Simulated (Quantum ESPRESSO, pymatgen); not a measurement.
**ZnO (zincite): a ladder of relaxations against experiment**

A determination of ZnO (zincite) (The Canadian Mineralogist 23 647 1985; from the Crystallography Open Database) has the symmetry P6_3mc by its coordinates and, in the standard setting, a = 3.2494 Å, c = 5.2038 Å, at 293 K. Of 2 other database entries left by a screen for date, conditions and known doubts (one for each paper, copies merged, outliers from papers on other subjects dropped), 1 agrees within 0.3 % on the edges; their volumes differ by -0.8 to 0.0 %. An edge of 3.24945 Å at 298 K is reported in arxiv:0808.0492. The database also has entries of this formula in Fm-3m and F-43m, which weren't examined. The runs start from another database entry of the same phase, one of these (a = 3.2493 Å, c = 5.2057 Å). The calculations give a static lattice, without the thermal and zero-point expansion that the measured cell holds, so a cell somewhat smaller than measured can be the better one. How near does each level of theory come, and at what cost?

Method: plane-wave DFT, scalar-relativistic, without spin-orbit coupling; levels PBE, PBEsol, LDA, vdW-DF-cx, rVV10 and rev-vdW-DF2, program as each step says, in Quantum ESPRESSO 7.5.

### 1. The starting structure

Symmetry: P6_3mc, No. 186, hexagonal system. The conventional cell has a = 3.249 Å, b = 3.249 Å, c = 5.206 Å, α = 90.00°, β = 90.00°, γ = 120.00°. Zn has 4 O at 1.97 to 1.98 Å nearest. Nearest to O lie 4 Zn at 1.97 to 1.98 Å. Farther neighbours and most contacts between anions are not listed.

As a file:

```cif
data_structure
_symmetry_space_group_name_H-M 'P6_3mc'
_symmetry_Int_Tables_number 186
_cell_length_a 3.2493
_cell_length_b 3.2493
_cell_length_c 5.2057
_cell_angle_alpha 90.000
_cell_angle_beta 90.000
_cell_angle_gamma 120.000
_cell_volume 47.60
loop_
_atom_site_label
_atom_site_type_symbol
_atom_site_symmetry_multiplicity
_atom_site_Wyckoff_symbol
_atom_site_fract_x
_atom_site_fract_y
_atom_site_fract_z
_atom_site_occupancy
Zn1 Zn 2 b 0.33333 0.66667 0.50000 1
O1 O 2 b 0.66667 0.33333 0.37901 1
```

### 2. PBE, the base run (Quantum ESPRESSO, GBRV 1.5 ultrasoft)

The work starts with PBE at the base settings of this series. The cutoff is 544 eV.

Input file pw.in:

```
&control
  calculation = 'vc-relax'
  pseudo_dir = './'
  outdir = './tmp'
  disk_io = 'none'
  tstress = .true.
  tprnfor = .true.
  forc_conv_thr = 3.89e-04
  etot_conv_thr = 1.0e-4
  nstep = 60
/
&system
  ibrav = 0
  nat = 4
  ntyp = 2
  ecutwfc = 40
  ecutrho = 240
  occupations = 'smearing'
  smearing = 'fd'
  degauss = 0.00367
/
&electrons
  conv_thr = 2.0e-08
  mixing_beta = 0.4
  electron_maxstep = 120
/
&ions
/
&cell
  press_conv_thr = 0.15
/
ATOMIC_SPECIES
  Zn 65.380 zn_pbe_v1.uspp.F.UPF
  O 15.999 o_pbe_v1.2.uspp.F.UPF
CELL_PARAMETERS angstrom
  3.24930800 0.00000000 0.00000000
  -1.62465400 2.81398327 0.00000000
  0.00000000 0.00000000 5.20570900
ATOMIC_POSITIONS crystal
  Zn 0.33333333 0.66666667 0.50000000
  Zn 0.66666667 0.33333333 0.00000000
  O 0.66666667 0.33333333 0.37901000
  O 0.33333333 0.66666667 0.87901000
K_POINTS automatic
  9 9 5 0 0 0
```

Started as:

```bash
$ OMP_NUM_THREADS=1 mpirun -n 4 pw.x -nk 4 -in pw.in > pw.x.log
```

Log:

```text
Program PWSCF v.7.5 starts

     This program is part of the open-source Quantum ESPRESSO suite
     for quantum simulation of materials; please cite
         "P. Giannozzi et al., J. Phys.:Condens. Matter 21 395502 (2009);
         "P. Giannozzi et al., J. Phys.:Condens. Matter 29 465901 (2017);
         "P. Giannozzi et al., J. Chem. Phys. 152 154105 (2020);
          URL
     in publications or presentations arising from this work. More details at

     Parallel version (MPI & OpenMP), running on       4 processor cores
     Number of MPI processes:                 4
     Threads/MPI process:                     1

     MPI processes distributed on     1 nodes
     28106 MiB available memory on the printing compute node when the environment starts

     Current dimensions of program PWSCF are:
     Max number of different atomic species (ntypx) = 10
     Max number of k-points (npk) =  40000
     Max angular momentum in pseudopotentials (lmaxx) =  4
     Message from routine setup:
     using ibrav=0 with symmetry is DISCOURAGED, use correct ibrav instead

     K-points division:     npool     =       4
     Subspace diagonalization in iterative solution of the eigenvalue problem:
     a serial algorithm will be used

     G-vector sticks info
     --------------------
     sticks:   dense  smooth     PW     G-vecs:    dense   smooth      PW
     Sum         625     421    121                20185    10995    1871

     Using Slab Decomposition

     bravais-lattice index     =            0
     lattice parameter (alat)  =       6.1403  a.u.
     unit-cell volume          =     321.2099 (a.u.)^3
     number of atoms/cell      =            4
     number of atomic types    =            2
     number of electrons       =        52.00
     number of Kohn-Sham states=           31
     kinetic-energy cutoff     =      40.0000  Ry
     charge density cutoff     =     240.0000  Ry
     scf convergence threshold =      2.0E-08
     mixing beta               =       0.4000
     number of iterations used =            8  plain     mixing
     energy convergence thresh.=      1.0E-04
     force convergence thresh. =      3.9E-04
     press convergence thresh. =      1.5E-01
     Exchange-correlation= SLA  PW   PBE  PBE
                           (   1   4   3   4   0   0   0)
     nstep                     =           60

     celldm(1)=   6.140302  celldm(2)=   0.000000  celldm(3)=   0.000000
     celldm(4)=   0.000000  celldm(5)=   0.000000  celldm(6)=   0.000000

     crystal axes: (cart. coord. in units of alat)
               a(1) = (   1.000000   0.000000   0.000000 )
               a(2) = (  -0.500000   0.866025   0.000000 )
               a(3) = (   0.000000   0.000000   1.602098 )

     reciprocal axes: (cart. coord. in units 2 pi/alat)
               b(1) = (  1.000000  0.577350 -0.000000 )
               b(2) = (  0.000000  1.154701  0.000000 )
               b(3) = (  0.000000 -0.000000  0.624182 )

     PseudoPot. # 1 for Zn read from file:
     ./zn_pbe_v1.uspp.F.UPF
     Pseudo is Ultrasoft, Zval = 20.0
     Generated by new atomic code, or converted to UPF format
     Using radial grid of  943 points,  6 beta functions with:
                l(1) =   0
                l(2) =   0
                l(3) =   1
                l(4) =   1
                l(5) =   2
                l(6) =   2
     Q(r) pseudized with  8 coefficients,  rinner =    1.100   1.100   1.100
                                                       1.100   1.100

     PseudoPot. # 2 for O  read from file:
     ./o_pbe_v1.2.uspp.F.UPF
     Pseudo is Ultrasoft + core correction, Zval =  6.0
     Generated by new atomic code, or converted to UPF format
     Using radial grid of  737 points,  5 beta functions with:
                l(1) =   0
                l(2) =   0
                l(3) =   1
                l(4) =   1
[...]
Q(r) pseudized with  8 coefficients,  rinner =    0.900   0.900   0.900
                                                       0.900   0.900

     atomic species   valence    mass     pseudopotential
     Zn               20.00    65.38000     Zn( 1.00)
     O                 6.00    15.99900     O ( 1.00)

     12 Sym. Ops. (no inversion) found ( 6 have fractional translation)

   Cartesian axes

     site n.     atom                  positions (alat units)
         1        Zn     tau(   1) = (  -0.0000000   0.5773503   0.8010489  )
         2        Zn     tau(   2) = (   0.5000000   0.2886751   0.0000000  )
         3        O      tau(   3) = (   0.5000000   0.2886751   0.6072111  )
         4        O      tau(   4) = (  -0.0000000   0.5773503   1.4082599  )

     number of k points=    36  Fermi-Dirac smearing, width (Ry)=  0.0037
     [... k-point list left out ...]

     Dense  grid:    20185 G-vectors     FFT dimensions: (  32,  32,  50)

     Smooth grid:    10995 G-vectors     FFT dimensions: (  25,  25,  40)

     Estimated max dynamical RAM per process >      40.81 MB

     Estimated total dynamical RAM >     148.46 MB

     Check: negative core charge=   -0.000003

     Initial potential from superposition of free atoms

     starting charge      51.9997, renormalised to      52.0000
     Starting wfcs are   34 randomized atomic wfcs

[...]
number of iterations used =            8  plain     mixing
     press convergence thresh. =      1.5E-01
     Exchange-correlation= SLA  PW   PBE  PBE
                           (   1   4   3   4   0   0   0)

     celldm(1)=   6.140302  celldm(2)=   0.000000  celldm(3)=   0.000000
     celldm(4)=   0.000000  celldm(5)=   0.000000  celldm(6)=   0.000000

     crystal axes: (cart. coord. in units of alat)
               a(1) = (   1.010583   0.000000   0.000000 )
               a(2) = (  -0.505292   0.875191   0.000000 )
               a(3) = (   0.000000   0.000000   1.630037 )

     reciprocal axes: (cart. coord. in units 2 pi/alat)
               b(1) = (  0.989528  0.571304 -0.000000 )
               b(2) = ( -0.000000  1.142608 -0.000000 )
               b(3) = ( -0.000000 -0.000000  0.613483 )

     PseudoPot. # 1 for Zn read from file:
     ./zn_pbe_v1.uspp.F.UPF
     Pseudo is Ultrasoft, Zval = 20.0
     Generated by new atomic code, or converted to UPF format
     Using radial grid of  943 points,  6 beta functions with:
[...]
Q(r) pseudized with  8 coefficients,  rinner =    1.100   1.100   1.100
                                                       1.100   1.100

     PseudoPot. # 2 for O  read from file:
     ./o_pbe_v1.2.uspp.F.UPF
     Pseudo is Ultrasoft + core correction, Zval =  6.0
     Generated by new atomic code, or converted to UPF format
     Using radial grid of  737 points,  5 beta functions with:
                l(1) =   0
                l(2) =   0
                l(3) =   1
                l(4) =   1
                l(5) =   2
     Q(r) pseudized with  8 coefficients,  rinner =    0.900   0.900   0.900
                                                       0.900   0.900

     atomic species   valence    mass     pseudopotential
     Zn               20.00    65.38000     Zn( 1.00)
     O                 6.00    15.99900     O ( 1.00)

     12 Sym. Ops. (no inversion) found ( 6 have fractional translation)

   Cartesian axes

     site n.     atom                  positions (alat units)
         1        Zn     tau(   1) = (  -0.0000000   0.5834605   0.8148135  )
         2        Zn     tau(   2) = (   0.5052916   0.2917303  -0.0002049  )
         3        O      tau(   3) = (   0.5052916   0.2917303   0.6180052  )
         4        O      tau(   4) = (  -0.0000000   0.5834605   1.4330236  )

     number of k points=    36  Fermi-Dirac smearing, width (Ry)=  0.0037
     [... k-point list left out ...]

     Dense  grid:    20941 G-vectors     FFT dimensions: (  32,  32,  50)

     Smooth grid:    11441 G-vectors     FFT dimensions: (  25,  25,  48)

     Estimated max dynamical RAM per process >      42.34 MB

     Estimated total dynamical RAM >     154.04 MB

     Check: negative core charge=   -0.000003

     Initial potential from superposition of free atoms

     starting charge      51.9997, renormalised to      52.0000
     Starting wfcs are   34 randomized atomic wfcs

[...]
per-process dynamical memory:    43.7 Mb

     Self-consistent Calculation

[...]
total energy              =    -987.83065035 Ry
[...]
iteration #  8     ecut=    40.00 Ry     beta= 0.40
     Davidson diagonalization with overlap
     ethr =  6.99E-09,  avg # of iterations =  2.0

     total cpu time spent up to now is       48.1 secs

     total energy              =    -987.83065138 Ry
     estimated scf accuracy    <       0.00000057 Ry

     iteration #  9     ecut=    40.00 Ry     beta= 0.40
     Davidson diagonalization with overlap
     ethr =  1.09E-09,  avg # of iterations =  2.0

     total cpu time spent up to now is       48.7 secs

     total energy              =    -987.83065148 Ry
     estimated scf accuracy    <       0.00000002 Ry

     iteration # 10     ecut=    40.00 Ry     beta= 0.40
     Davidson diagonalization with overlap
     ethr =  4.17E-11,  avg # of iterations =  1.8

     total cpu time spent up to now is       49.3 secs

     total energy              =    -987.83065149 Ry
     estimated scf accuracy    <          5.8E-09 Ry

     iteration # 11     ecut=    40.00 Ry     beta= 0.40
     Davidson diagonalization with overlap
     ethr =  1.12E-11,  avg # of iterations =  2.0

     total cpu time spent up to now is       49.9 secs

     total energy              =    -987.83065149 Ry
     estimated scf accuracy    <          2.7E-10 Ry

     iteration # 12     ecut=    40.00 Ry     beta= 0.40
     Davidson diagonalization with overlap
     ethr =  5.26E-13,  avg # of iterations =  2.0

     total cpu time spent up to now is       50.6 secs

     End of self-consistent calculation
     [... eigenvalues left out ...]
     the Fermi energy is     8.6136 ev

!    total energy              =    -987.83065149 Ry
     estimated scf accuracy    <          3.2E-11 Ry
     smearing contrib. (-TS)   =      -0.00000039 Ry
     internal energy E=F+TS    =    -987.83065110 Ry

     The total energy is F=E-TS. E is the sum of the following terms:
     one-electron contribution =    -816.90869551 Ry
     hartree contribution      =     429.25843915 Ry
     xc contribution           =     -99.17217534 Ry
     ewald contribution        =    -501.00821941 Ry

     convergence has been achieved in  12 iterations

     Forces acting on atoms (cartesian axes, Ry/au):

     atom    1 type  1   force =     0.00000000    0.00000000    0.00000139
     atom    2 type  1   force =    -0.00000000   -0.00000000    0.00000139
     atom    3 type  2   force =     0.00000000    0.00000000   -0.00000139
     atom    4 type  2   force =     0.00000000    0.00000000   -0.00000139

     Total force =     0.000003     Total SCF correction =     0.000000

     Computing stress (Cartesian axis) and pressure

          total   stress  (Ry/bohr**3)                   (kbar)     P=        1.80
   0.00001096  -0.00000000  -0.00000000            1.61       -0.00       -0.00
  -0.00000000   0.00001096  -0.00000000           -0.00        1.61       -0.00
  -0.00000000  -0.00000000   0.00001486           -0.00       -0.00        2.19

     Message from routine punch:
     Nothing written, as per user request (disk_io='none')

     [... timings left out ...]
=------------------------------------------------------------------------------=
   JOB DONE.
=------------------------------------------------------------------------------=
```

Elapsed: 52 s, on 4 MPI ranks of Arm Neoverse V1, shared host; peak memory 0.32 GiB.

Step by step:

```csv
step,energy less that of the first step (eV),largest force (eV/Å),volume (Å³)
1,0.0000,0.0728,47.60
2,-0.0304,0.0265,48.95
3,-0.0330,0.0023,49.44
4,-0.0330,0.0046,49.49
5,-0.0330,0.0060,49.48
6,-0.0330,0.0064,49.47
7,-0.0330,0.0056,49.46
8,-0.0330,0.0038,49.46
9,-0.0330,0.0014,49.45
10,-0.0330,0.0003,49.46
11,-0.0346,0.0000,49.46
```

```csv
"conventional cell, symmetrised",before,after,change
a (Å),3.249,3.284,+1.1 %
b (Å),3.249,3.284,+1.1 %
c (Å),5.206,5.296,+1.7 %
volume (Å³/atom),11.90,12.36,+3.9 %
```

Final coordinates:

```
CELL_PARAMETERS angstrom
3.28370 0.00000 0.00000
-1.64185 2.84376 0.00000
0.00000 0.00000 5.29649
ATOMIC_POSITIONS crystal
Zn 0.33333 0.66667 0.49987
Zn 0.66667 0.33333 0.99987
O 0.66667 0.33333 0.37914
O 0.33333 0.66667 0.87914
```

Quantum ESPRESSO ends a cell relaxation with one calculation on a basis chosen anew, whose energy isn't comparable with those of the walk. The program keeps the symmetry of the start, so no distortion to lower symmetry was tested.

Conventional cell: a = 3.2837 Å (+1.06 %), c = 5.2965 Å (+1.78 %); volume 12.365 Å³ an atom.

PBE: volume error +3.9 %.

### 3. PBEsol

PBEsol was built with lattice constants of solids in mind.

Changes to pw.in since step 2:

```diff
@@ -32,4 +32,4 @@
 ATOMIC_SPECIES
-  Zn 65.380 zn_pbe_v1.uspp.F.UPF
-  O 15.999 o_pbe_v1.2.uspp.F.UPF
+  Zn 65.380 zn_pbesol_v1.uspp.F.UPF
+  O 15.999 o_pbesol_v1.2.uspp.F.UPF
 CELL_PARAMETERS angstrom
```

Log:

```text
[banner, memory and clock lines left out]
Program PWSCF v.7.5 starts

          URL

     Message from routine setup:
     using ibrav=0 with symmetry is DISCOURAGED, use correct ibrav instead

     G-vector sticks info

     bravais-lattice index     =            0
     lattice parameter (alat)  =       6.1403  a.u.
     unit-cell volume          =     321.2099 (a.u.)^3
     number of atoms/cell      =            4
[...]
Total force =     0.000019     Total SCF correction =     0.000001

     Computing stress (Cartesian axis) and pressure

          total   stress  (Ry/bohr**3)                   (kbar)     P=       -0.32
[...]
-0.00000000  -0.00000248  -0.00000000           -0.00       -0.36       -0.00
  -0.00000000  -0.00000000  -0.00000158           -0.00       -0.00       -0.23

     Message from routine punch:
     Nothing written, as per user request (disk_io='none')

     [... timings left out ...]
[key lines of the parts left out:]
!    total energy              =    -987.07215335 Ry
the Fermi energy is     9.1432 ev
convergence has been achieved in  12 iterations
```

Run time: 43 s. Hardware: 4 MPI ranks; peak memory 0.31 GiB; 2.9 min of CPU time.

Conventional cell: a = 3.2360 Å (-0.41 %), c = 5.2226 Å (+0.36 %); volume 11.840 Å³ an atom.

PBEsol: volume error -0.5 %, against +3.9 % for PBE; the edges move by 1.45 % at most.

### 4. LDA

LDA binds too strongly as a rule, so it should give a small cell.

Changes to pw.in since step 3:

```diff
@@ -32,4 +32,4 @@
 ATOMIC_SPECIES
-  Zn 65.380 zn_pbesol_v1.uspp.F.UPF
-  O 15.999 o_pbesol_v1.2.uspp.F.UPF
+  Zn 65.380 zn_lda_v1.uspp.F.UPF
+  O 15.999 o_lda_v1.2.uspp.F.UPF
 CELL_PARAMETERS angstrom
```

Log:

```text
[banner, memory and clock lines left out]
Program PWSCF v.7.5 starts

          URL

     Message from routine setup:
     using ibrav=0 with symmetry is DISCOURAGED, use correct ibrav instead

     G-vector sticks info

     bravais-lattice index     =            0
     lattice parameter (alat)  =       6.1403  a.u.
     unit-cell volume          =     321.2099 (a.u.)^3
     number of atoms/cell      =            4
[...]
SCF correction compared to forces is large: reduce conv_thr to get better values

     Computing stress (Cartesian axis) and pressure

          total   stress  (Ry/bohr**3)                   (kbar)     P=        0.44
[...]
-0.00000000   0.00000354   0.00000000           -0.00        0.52        0.00
   0.00000000   0.00000000   0.00000198            0.00        0.00        0.29

     Message from routine punch:
     Nothing written, as per user request (disk_io='none')

     [... timings left out ...]
[key lines of the parts left out:]
!    total energy              =    -987.19562077 Ry
the Fermi energy is     9.5364 ev
convergence has been achieved in  11 iterations
```

It took 51 s on 4 MPI ranks; peak memory 0.31 GiB.

Conventional cell: a = 3.1942 Å (-1.70 %), c = 5.1639 Å (-0.77 %); volume 11.407 Å³ an atom.

LDA: volume error -4.1 %, against +3.9 % for PBE; the edges move by 2.72 % at most.

### 5. vdW-DF-cx

vdW-DF-cx is a nonlocal functional that holds dispersion in the density itself; it runs on the PBE potentials.

Changes to pw.in since step 4:

```diff
@@ -20,2 +20,3 @@
   degauss = 0.00367
+  input_dft = 'vdw-df-cx'
 /
@@ -32,4 +33,4 @@
 ATOMIC_SPECIES
-  Zn 65.380 zn_lda_v1.uspp.F.UPF
-  O 15.999 o_lda_v1.2.uspp.F.UPF
+  Zn 65.380 zn_pbe_v1.uspp.F.UPF
+  O 15.999 o_pbe_v1.2.uspp.F.UPF
 CELL_PARAMETERS angstrom
```

Log:

```text
[banner, memory and clock lines left out]
Program PWSCF v.7.5 starts

          URL

     IMPORTANT: XC functional enforced from input :
     Exchange-correlation= VDW-DF-CX
                           (   1   4  27   0   1   0   0)
     Any further DFT definition will be discarded
     Please, verify this is what you really want

     Message from routine setup:
     using ibrav=0 with symmetry is DISCOURAGED, use correct ibrav instead

[...]
0.00000000   0.00000000   0.00000068            0.00        0.00        0.10

     Message from routine punch:
     Nothing written, as per user request (disk_io='none')

     [... timings left out ...]
Note: The following floating-point exceptions are signalling: IEEE_UNDERFLOW_FLAG
Note: The following floating-point exceptions are signalling: IEEE_UNDERFLOW_FLAG
Note: The following floating-point exceptions are signalling: IEEE_UNDERFLOW_FLAG
Note: The following floating-point exceptions are signalling: IEEE_UNDERFLOW_FLAG
[key lines of the parts left out:]
!    total energy              =    -986.87324371 Ry
the Fermi energy is     9.0618 ev
convergence has been achieved in  11 iterations
```

Elapsed: 72 s, on 4 MPI ranks; peak memory 0.41 GiB.

Conventional cell: a = 3.2423 Å (-0.22 %), c = 5.2379 Å (+0.66 %); volume 11.922 Å³ an atom.

vdW-DF-cx: volume error +0.2 %, against +3.9 % for PBE; the edges move by 1.26 % at most.

(Part 1 of 2 ends here.)

[Logs are printed without paths, hosts, clocks, repeated set-up lines and the standing remarks that a program may print on its own settings, such as how far it seeks lower states.]

[Hosts, paths, dates, database ids (printed as entryN), source tags and the programs' standing remarks are cut or masked in the printed files.]

[Quantum ESPRESSO's closing line is left out.]
